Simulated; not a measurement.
# AgSbO3 (Fd-3m): spin-orbit coupling beyond the local functionals

Aim: the spin-orbit change of the gap of AgSbO3 (Fd-3m).

Method: density functionals with and without spin-orbit coupling, plane waves, PAW, in the unnamed code.

## Step 1: Set-up

It takes space group Fd-3m (No. 227, cubic). Conventional cell: a = 10.244 Å, b = 10.244 Å, c = 10.244 Å, α = 90.00°, β = 90.00°, γ = 90.00°. Nearest to Ag lie 6 O at 2.56 Å. Sb has 6 O at 1.96 Å nearest. Nearest to O lie 2 Sb at 1.96 Å and 2 Ag at 2.56 Å. Farther neighbours and most contacts between anions are not listed.

The cell and positions come from the Crystallography Open Database and are kept as given unless a step says otherwise. Spin-orbit coupling is left out unless a step names it. The default PAW set here is soft_2. Its files were made with PBE.

## Step 2: HSE06, 2×2×2 mesh

This step: DFT, HSE06, plane waves, PAW.

input.yaml reads:

```yaml
crystal:
  lattice:
    - [0.0, 5.12212, 5.12212]
    - [5.12212, 0.0, 5.12212]
    - [5.12212, 5.12212, 0.0]
  atoms:
    - { symbol: Ag, position: [0.125, 0.125, 0.125] }
    - { symbol: Ag, position: [0.625, 0.125, 0.125] }
    - { symbol: Ag, position: [0.125, 0.125, 0.625] }
    - { symbol: Ag, position: [0.125, 0.625, 0.125] }
    - { symbol: Sb, position: [0.625, 0.625, 0.625] }
    - { symbol: Sb, position: [0.125, 0.625, 0.625] }
    - { symbol: Sb, position: [0.625, 0.625, 0.125] }
    - { symbol: Sb, position: [0.625, 0.125, 0.625] }
    - { symbol: O, position: [0.551006, 0.948994, 0.948994] }
    - { symbol: O, position: [0.698994, 0.301006, 0.698994] }
    - { symbol: O, position: [0.948994, 0.551006, 0.551006] }
    - { symbol: O, position: [0.301006, 0.698994, 0.301006] }
    - { symbol: O, position: [0.948994, 0.551006, 0.948994] }
    - { symbol: O, position: [0.698994, 0.698994, 0.301006] }
    - { symbol: O, position: [0.551006, 0.948994, 0.551006] }
    - { symbol: O, position: [0.301006, 0.301006, 0.698994] }
    - { symbol: O, position: [0.698994, 0.301006, 0.301006] }
    - { symbol: O, position: [0.948994, 0.948994, 0.551006] }
    - { symbol: O, position: [0.301006, 0.698994, 0.698994] }
    - { symbol: O, position: [0.551006, 0.551006, 0.948994] }
kpoints:
  mp_grid: { grid: [2, 2, 2] }
  band_path:
    path:
      - [0.0, 0.0, 0.0]
      - [0.5, 0.0, 0.5]
      - [0.625, 0.25, 0.625]
      - [0.375, 0.375, 0.75]
      - [0.5, 0.5, 0.5]
      - [0.5, 0.25, 0.75]
    npoints: 1
hamiltonian:
  xc: hse06
scf:
  occupations: { method: fixed }
  n_extra_bands: 10
output:
  eigenvalues: true
```

The run is started by

```
dft run input.yaml --threads 24 --pin off --max-ram 82944MiB --backend cuda --events-out ev --progress --plain --runs-dir out --devices 1 --max-vram 78GiB
```

Numbers of over 12 decimals in the logs are rounded to 6 here.

The program printed:

```text
scf.n_extra_bands = 10 over 104 filled bands (N_el = 208.0): the run solves 114 bands
GPUs: using 1 of 1 available (devices: 1).
Engine: dft, aarch64-unknown-linux-gnu
Pseudopotentials: kind: paw
Pseudopotential: Ag, paw, valence charge 19, recommended cutoff 420 eV (normal), Ag.paw
Pseudopotential: Sb, paw, valence charge 15, recommended cutoff 420 eV (normal), Sb.paw
Pseudopotential: O, paw, valence charge 6, recommended cutoff 420 eV (normal), O.paw
Functional definition: HSE06
  parameter a = 0.25
  parameter omega = 0.11/bohr
  exchange = pbe_x - a*pbe_x_sr(omega) + a*exact_x_sr(omega)
  correlation = pbe_c
davidson cushion auto → on  (no smearing: the cushion is to keep the highest requested band from converging to the state above it; pin scf.eigensolver.cushion to override)
[...]
Crystal: 20 atoms, lattice volume = 268.769 Å³
Basis set: ecut = 420 eV, 5209 PW (Γ)
Bands: 114, of which v1, the nominal top of the filled ones, is band 104 counted from 1 (103 counted from 0)
Symmetry: 48 space group operations
Space group: Fd-3m (ITA 227), of the structure as read, at distance tolerance 6.5e-5 Å
k-points: 3 of 8
Non-local potential: Ag, projectors of the file, l = 0: 3, l = 1: 2, l = 2: 2, l = 3: 1
Non-local potential: Sb, projectors of the file, l = 0: 2, l = 1: 2, l = 2: 2, l = 3: 2
Non-local potential: O, projectors of the file, l = 0: 2, l = 1: 2, l = 2: 1
PAW form: soft (Blöchl's): semilocal exchange-correlation on the pseudo side does not see the compensation charge
PAW frozen core: Ag, regenerated for the run's functional, and the local potential with it (the file was generated under x = pbe(κ = 0.804, μ = 0.219515), c = pbe(β = 0.066725))
PAW frozen core: Sb, regenerated for the run's functional, and the local potential with it (the file was generated under x = pbe(κ = 0.804, μ = 0.219515), c = pbe(β = 0.066725))
PAW frozen core: O, regenerated for the run's functional, and the local potential with it (the file was generated under x = pbe(κ = 0.804, μ = 0.219515), c = pbe(β = 0.066725))
PAW one-centre angular grid: Ag, 590 points (default); XC on 96 Gauss nodes
PAW one-centre angular grid: Sb, 590 points (default); XC on 64 Gauss nodes
PAW one-centre angular grid: O, 110 points (default); XC on 96 Gauss nodes
Initial density: superposition of atomic densities (neutral atoms: chi_scale 0, normalization atom), corrected by the library's trained network
Initial wavefunctions: pseudopotential atomic-orbital guess
[...]
Functional: x = pbe(κ = 0.804, μ = 0.219515), c = pbe(β = 0.066725), warm-up for x = pbe(κ = 0.804, μ = 0.219515) + 0.25 (exact − pbe) at short range (hse, ω = 0.207870 Å⁻¹), c = pbe(β = 0.066725); HSE06 as pw.x's `hse` composes it (authors' and Libxc's form: `xc: wpbeh`)
[...]
SCF iter   2: F=—  HF=-63126.728517 eV  |F-HF|=—  |Δ(HF+E_count)|=   9.95e-6  Δρ=4.29e-5  dr2=2.08e-6  ethr=3.75e-9  ⟨swp⟩=4.3  Hψ=1245  notcnv=0
SCF iter   3: F=—  HF=-63126.728516 eV  |F-HF|=—  |Δ(HF+E_count)|=   2.75e-7  Δρ=1.69e-5  dr2=2.91e-7  ethr=9.16e-10  ⟨swp⟩=2.0  Hψ=753  notcnv=0
iter 4 solved again at ethr=1.89e-12 eV; its pass at ethr=1.19e-10 eV (dr2=3.92e-9 eV) is discarded
SCF iter   4: F=-63126.728516 eV  HF=-63126.728516 eV  |F-HF|=1.96e-9  |Δ(HF+E_count)|=   2.54e-8  Δρ=1.56e-6  dr2=4.73e-8  ethr=5.22e-12 (applied; sched 1.89e-12)  ⟨swp⟩=3.0  Hψ=1707  notcnv=0
SCF 3 converged in 4 iterations: F = -63126.728516 eV  dr2 = 4.73e-8
hybrid outer 2: dexx = +7.147e-6 eV, tail = 2.67e-7 eV, Δε = 2.11e-3 eV (about 6.77e-5 eV left of the loop's levels)
[...]
NSCF: frozen V_eff on 6 k-points
hybrid SCF converged: 2 outer / 11 inner (+5 warm-up), last move |dexx| = 7.15e-6 eV, tail = 2.67e-7 eV
Stability not checked: this state was not tested for a lower state beside it, because the functional holds exact exchange (a hybrid, or Hartree-Fock), whose exchange loop this test does not read (fock_operator; see scf.lower_state_search)
Free energy (F): -63126.728516 eV
Frozen-core exchange: fock
Harris-Foulkes:  -63126.728516 eV  (|F-HF|=1.96e-9)
Internal energy: -63126.728516 eV  (E = F + TS)
E sigma→0 (E₀):  -63126.728516 eV
Fermi energy:    8.432118 eV
--- Per-component energies (eV) ---
  E_band       = -2336.322132
  E_kinetic    = 5084.621315
  E_local      = -20922.502262  (includes V_loc(G=0)·N_el)
  E_nonlocal   = 2399.426092
  E_hartree    = 9104.598278
  E_xc         = -1736.023397
  E_vxc        = -1942.086059  (∫ρ·V_xc dr)
  E_exx        = -721.412633  (= α·E_x^exact, valence–valence)
  E_paw        = -35619.248412  (= ΣΔE_a)
  E_vpaw       = -3722.182634  (= ΣTr[D̂ρ^β])
  E_aug_tail   = 0.030973  (compensation charges beyond the density's cutoff)
  E_ewald      = -20713.684410
  E_core_change = -2.534060  (= ΣΔE_core)
  E_smearing   = -0.000000  (= −TS)
  E_closure    = -0.000000  (closes the sum)
  Σ components = -63126.728516   (vs F -63126.728516, Δ=7.28e-12)
--- Band table (eV) ---
  k-point 0: bands = ["-84.6170", "-84.6167", "-84.6167", "-84.6167", "-47.0038", "-46.9961", "-46.9961", "-46.9961", "-46.7958", "-46.7958", "-46.7947", "-46.7947", "-46.7947", "-46.7927", "-46.7927", "-46.7927", "-22.3109", "-22.3109", "-22.2437", "-22.2437", "-22.2437", "-22.0813", "-22.0813", "-22.0813", "-21.9040", "-21.8759", "-21.8759", "-21.8759", "-21.8607", "-21.8607", "-21.8607", "-21.8437", "-21.8437", "- [...]
  k-point 1: bands = ["-84.6169", "-84.6167", "-84.6167", "-84.6167", "-47.0019", "-46.9981", "-46.9961", "-46.9961", "-46.7955", "-46.7955", "-46.7948", "-46.7943", "-46.7943", "-46.7936", "-46.7936", "-46.7927", "-22.2873", "-22.2873", "-22.2414", "-22.2002", "-22.2002", "-22.1507", "-22.1507", "-22.0813", "-21.8961", "-21.8794", "-21.8730", "-21.8730", "-21.8657", "-21.8555", "-21.8555", "-21.8524", "-21.8524", "- [...]
  k-point 2: bands = ["-84.6168", "-84.6168", "-84.6167", "-84.6167", "-47.0000", "-47.0000", "-46.9961", "-46.9961", "-46.7953", "-46.7953", "-46.7943", "-46.7943", "-46.7943", "-46.7943", "-46.7932", "-46.7932", "-22.2767", "-22.2767", "-22.2016", "-22.2016", "-22.1988", "-22.1988", "-22.1229", "-22.1229", "-21.8878", "-21.8878", "-21.8717", "-21.8717", "-21.8607", "-21.8607", "-21.8545", "-21.8545", "-21.8486", "- [...]
```

Run time: 6.6 s. Hardware: 1 × NVIDIA GB200 (shared by 2 runs) with 24 threads of Arm Neoverse V2, shared host; peak memory 1.5 GiB; 60 s of CPU time.

This step gave:

| Property | Result |
| --- | --- |
| gap | 2.218 eV |
| valence top at | L |
| conduction bottom at | Γ |
| least direct gap | 2.230 eV |
| exact-exchange fraction | 0.25 |

The gap is indirect, with the least direct gap 0.012 eV higher.

## Step 3: HSE06+SOC, 2×2×2 mesh

Spin-orbit coupling can split or shift the edges; a non-collinear run measures by how much.

This step: DFT, HSE06 with spin-orbit coupling, plane waves, PAW.

Edit input.yaml of step 2 so:

```diff
@@ -40,4 +40,7 @@
 scf:
-  occupations: { method: fixed }
-  n_extra_bands: 10
+  occupations: { method: fermi_dirac, width: 0.02 }
+  n_extra_bands: 20
+magnetization:
+  noncollinear: true
+  spin_orbit: true
 output:
```

The program printed:

```text
[...]
GPUs: using 1 of 1 available (devices: 1).
[...]
non-collinear run that drives no moment, with spin-orbit: no starting moment large enough to seed its density (crystal.atoms[].spin), no starting occupations that ask for one, no magnetisation constraint and no magnetic field, so the semilocal B_xc is pinned to zero
[...]
Crystal: 20 atoms, lattice volume = 268.769 Å³
Basis set: ecut = 420 eV, 5209 PW (Γ)
Bands: 228, of which v1, the nominal top of the filled ones, is band 208 counted from 1 (207 counted from 0)
Symmetry: 48 space group operations + 48 with time reversal
[...]
k-points: 3 of 8
Projection manifold: j_resolved (fully-relativistic pseudo-atomic orbitals)
[...]
SCF iter   1: F=—  HF=-63125.265737 eV  |F-HF|=—  |Δ(HF+E_count)|=         —  Δρ=8.76e-2  dr2=2.69e1  dr2_m=0.00e0 (ungated)  ethr=1.00e-1  |M|=0.00e0 ∫|m|=0.00e0 μB  |m|>n=0.0e0 m-floor=0.0e0 τ_xc=0.0e0  β_m=0.30  ⟨swp⟩=5.7  Hψ=2422  notcnv=0
[...]
SCF iter   2: F=—  HF=-63117.270505 eV  |F-HF|=—  |Δ(HF+E_count)|=    8.00e0  Δρ=4.06e-2  dr2=2.72e0  dr2_m=0.00e0 (ungated)  ethr=1.29e-2  |M|=0.00e0 ∫|m|=0.00e0 μB  |m|>n=0.0e0 m-floor=0.0e0 τ_xc=0.0e0  β_m=0.35  ⟨swp⟩=5.3  Hψ=1698  notcnv=0  defer=10
[...]
SCF iter   8: F=-63117.054828 eV  HF=-63117.054829 eV  |F-HF|=8.37e-7  |Δ(HF+E_count)|=   4.86e-6  Δρ=2.68e-5  dr2=1.39e-6  dr2_m=0.00e0 (ungated)  ethr=2.43e-8  |M|=0.00e0 ∫|m|=0.00e0 μB  |m|>n=0.0e0 m-floor=0.0e0 τ_xc=0.0e0  ⟨swp⟩=4.0  Hψ=1716  notcnv=0
SCF 1 stopped early in 8 iterations: F = -63117.054828 eV  dr2 = 1.39e-6
[...]
hybrid outer 1: dexx = +1.079e-1 eV, tail = 4.99e-4 eV
[...]
SCF 3 converged in 5 iterations: F = -63114.462117 eV  dr2 = 4.06e-8
[...]
```

It took 22 s on 1 × NVIDIA GB200 (shared by 2 runs) with 24 threads; peak memory 3.1 GiB.

Numbers from this step:

```yaml
gap: 2.111 eV
valence_top_at: Γ
conduction_bottom_at: Γ
least_direct_gap: 2.111 eV
exact_exchange_fraction: 0.25
```

The gap stands −0.11 eV against HSE06, and the valence top moves to Γ.

## Step 4: Together

Times are wall times on 1 × NVIDIA GB200 (shared by 2 runs) with 24 threads of Arm Neoverse V2, shared host, good to a factor of about two.

```csv
level,gap (eV),with coupling (eV),change (eV),time,with coupling
HSE06,2.22,2.11,−0.11,6.6 s,22 s
```

## Step 5: Results

```json
{"HSE06": "2.22 eV", "HSE06+SOC": "2.11 eV"}
```

**Reading.** Spin-orbit coupling changes the gap by −0.11 eV and the least direct gap by −0.12 eV.

[Paths, hosts, dates, memory and timing lines, banners, echoed tables and standing remarks are left out of the program output.]

[Logs are printed without paths, hosts, clocks, repeated set-up lines and the standing remarks that a program may print on its own settings, such as how far it seeks lower states.]

[Runs of the session that timed out or met a known fault of the program may be left out.]

[Cells called generated may have been cut or substituted from an entry of the Crystallography Open Database or the Materials Project.]

[Hosts, paths, dates, database ids (printed as entryN), source tags and the programs' standing remarks are cut or masked in the printed files.]
